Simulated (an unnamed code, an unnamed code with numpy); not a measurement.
# KI: doping and the phonons, part 3 of 3

Does heavy doping soften KI? The cell was relaxed beforehand at this level; its volume lies 11.4 % under that of the starting entry.

unnamed code; DFT LDA, scalar-relativistic, plane waves, PAW.

So far. Step 9 (Self-consistent run, charge 0 e/cell): At this level the gap is 3.32 eV on the k-mesh of the self-consistent run, which can miss the band edges. Step 14 (Phonons, charge 0.12 e/cell): The highest branch reaches 112 cm⁻¹ on this path, at M. No branch goes imaginary on this path. The relaxed cell has a = 4.121 Å (conventional setting).

## (15) Ground state, charge 0.3 e/cell

Contents of input.yaml:

```yaml
crystal:
  lattice:
    - [4.1212127745, 0.0, 0.0]
    - [0.0, 4.1212127745, 0.0]
    - [0.0, 0.0, 4.1212127745]
  atoms:
    - { symbol: K, position: [0.0, 0.0, 0.0] }
    - { symbol: I, position: [0.5, 0.5, 0.5] }
total_charge: 0.3
kpoints:
  mp_grid: { grid: [8, 8, 8] }
hamiltonian:
  xc: lda
scf:
  occupations: { method: fermi_dirac, width: 0.05 }
  n_extra_bands: 8
output:
  forces: true
  stress: true
  eigenvalues: true
  populations: true
```

Run with:

```
dft run input.yaml --threads 4 --pin off --max-ram 8192MiB --backend cpu --events-out ev --progress --plain --runs-dir out
```

Numbers of over 12 decimals in the logs are rounded to 6 here.

The log of the run:

```text
[...]
Crystal: 2 atoms, lattice volume = 69.996 Å³
Basis set: ecut = 420 eV, 1357 PW (Γ)
Bands: 21, of which v1, the nominal top of the filled ones, is band 13 counted from 1 (12 counted from 0)
Symmetry: 48 space group operations
[...]
k-points: 35 of 512
[...]
k-point 1: bands = [... 9 lower, -6.9214, 3.7309, 4.2204, 4.2204, 8.6722, 9.3988, 9.7605, 13.3333, ... 4 higher]
  k-point 2: bands = [... 9 lower, -6.6982, 2.8584, 4.2389, 4.2389, 9.3468, 9.7628, 10.9793, 13.2499, ... 4 higher]
  k-point 34: bands = [... 9 lower, -6.3686, 2.6222, 2.6222, 2.6222, 10.4703, 10.4703, 10.4703, 14.0813, ... 4 higher]
--- Löwdin populations: 2 sites ---
  site symbol       q [e]
     0      K      8.2940
     1      I     17.3478
  spilling = 0.002265 (of n_electrons = 25.700000)
[key lines of the parts left out:]
SCF converged after 7 iterations
Free energy (F): -8856.406337 eV
Fermi energy:    4.358775 eV
P = ⅓ Tr σ = 1.0688 GPa (10.688 kbar)
```

Elapsed: 1.3 s, on 4 threads of Arm Neoverse V1, shared host; peak memory 0.36 GiB; 4 s of CPU time.

## (16) Phonons, charge 0.3 e/cell

input.yaml, the sections that differ from step 15:

```yaml
output:
  eigenvalues: true
phonons:
  method: dfpt
  qmesh: [2, 2, 2]
  temperatures: { t_max: 1000, t_step: 50 }
  qpath:
    path:
      - [[0.0, 0.0, 0.0], [0.0, 0.5, 0.0], [0.5, 0.5, 0.0], [0.0, 0.0, 0.0], [0.5, 0.5, 0.5], [0.0, 0.5, 0.0]]
      - [[0.5, 0.5, 0.5], [0.5, 0.5, 0.0]]
    npoints: 10
# crystal, total_charge, kpoints, hamiltonian, scf: as in step 15
```

The log of the run:

```text
[...]
Crystal: 2 atoms, lattice volume = 69.996 Å³
Basis set: ecut = 420 eV, 1357 PW (Γ), exchange–correlation on 60×60×60 points (8 copies of the dense FFT grid, shifted against one another)
Bands: 21, of which v1, the nominal top of the filled ones, is band 13 counted from 1 (12 counted from 0)
Symmetry: 48 space group operations
k-points: 35 of 512
[...]
k-point 34: bands = [... 9 lower, -6.3684, 2.6223, 2.6223, 2.6223, 10.4703, 10.4703, 10.4703, 14.0813, ... 4 higher]
[...]
ASR residual: 2.105e-5 → 0.000e0 eV/Å²; symmetrization residual: 2.140e-7 eV/Å²
  ASR residual per site (eV/Å²): 1.10e-5 2.10e-5
  Γ frequencies (cm⁻¹): 0.00 0.00 0.00 96.01 96.01 96.01
--- Phonons (arbitrary-q DFPT): 4 irreducible q on the 2×2×2 mesh ---
[...]
interpolated dispersion: 62 rows × 6 modes
[...]
[key lines of the parts left out:]
SCF converged after 9 iterations
Free energy (F): -8856.406337 eV
Fermi energy:    4.358855 eV
```

Wall time 37 s (4 threads); peak memory 0.69 GiB.

## (17) The series

This step: DFT LDA, scalar-relativistic, plane waves, PAW (unnamed code with numpy post-processing).

At the cell of the ground state; adiabatic phonons, no LO-TO term. Series, by row:

```
cell charge x on a uniform background (positive: holes) (e/cell)  carriers (cm^-3)  pressure change (GPa)  gap between the band sets (eV)  Fermi level - valence top (eV)  largest force component (eV/Å)  highest Γ mode (cm⁻¹)  lowest optical Γ mode (cm⁻¹)  lowest mode off Γ (cm⁻¹)
                                                            -0.3           4.29e21                 -0.789                           3.291                             4.2                               0                   88.3                          88.3                      45.6
                                                           -0.12           1.71e21                 -0.335                           3.308                           3.942                               0                   88.8                          88.8                        40
                                                           -0.04           5.71e20                  -0.07                           3.316                           3.717                               0                   88.4                          88.4                      32.7
                                                               0                 0                 -0.008                           3.322                               -                               0                   88.1                          88.1                      28.1
                                                            0.04           5.71e20                  0.124                           3.368                         -0.0413                               0                   89.7                          89.7                      34.4
                                                            0.12           1.71e21                  0.391                           3.459                         -0.1497                               0                   92.3                          92.3                      42.4
                                                             0.3           4.29e21                  1.073                           3.663                         -0.2647                               0                     96                            96                      47.6
```

Table of frequency by cell charge x on a uniform background (positive: holes):

```csv
cell charge x on a uniform background (positive: holes) (e/cell),highest Γ mode (cm⁻¹),lowest optical Γ mode (cm⁻¹),lowest mode off Γ (cm⁻¹)
-0.300,88.3,88.3,45.6
-0.120,88.8,88.8,40
-0.040,88.4,88.4,32.7
0.000,88.1,88.1,28.1
0.040,89.7,89.7,34.4
0.120,92.3,92.3,42.4
0.300,96,96,47.6
```

## (18) What came out

* cell charge x on a uniform background (positive: holes) (e/cell), first and last: -0.3 and 0.3
* pressure change (GPa), first and last: -0.789 and 1.073
* gap between the band sets (eV), first and last: 3.291 and 3.663
* Fermi level - valence top (eV), first and last: 4.2 and -0.2647
* highest Γ mode (cm⁻¹), first and last: 88.3 and 96
* lowest optical Γ mode (cm⁻¹), first and last: 88.3 and 96
* lowest mode off Γ (cm⁻¹), first and last: 45.6 and 47.6

**Reading.** With electrons at 4.3e21 cm⁻³ the highest zone-centre frequency rises by 0.2 %. With holes at 4.3e21 cm⁻³ the highest zone-centre frequency rises by 9.0 %. The highest zone-centre frequency goes from 88 to 96 cm⁻¹ at the last point. The lowest frequency off the zone centre on the q-mesh goes from 28 to 48 cm⁻¹ at the last point. Frequencies are ranked by size, not followed by pattern, so where modes cross a single mode can soften far more than these figures show. The ions stay at the places of the neutral crystal. The added charge is neutralised by a uniform background, so no dopant atoms are present, and the pressure of such a cell depends on that convention. Spin–orbit coupling is left out, which can shift and split bands of the heavier elements.

[Launcher and loader lines and one remark on files are left out of these logs.]

[Logs are printed without paths, hosts, clocks, repeated set-up lines and the standing remarks that a program may print on its own settings, such as how far it seeks lower states.]

[Hosts, paths, dates, database ids (printed as entryN), source tags and the programs' standing remarks are cut or masked in the printed files.]
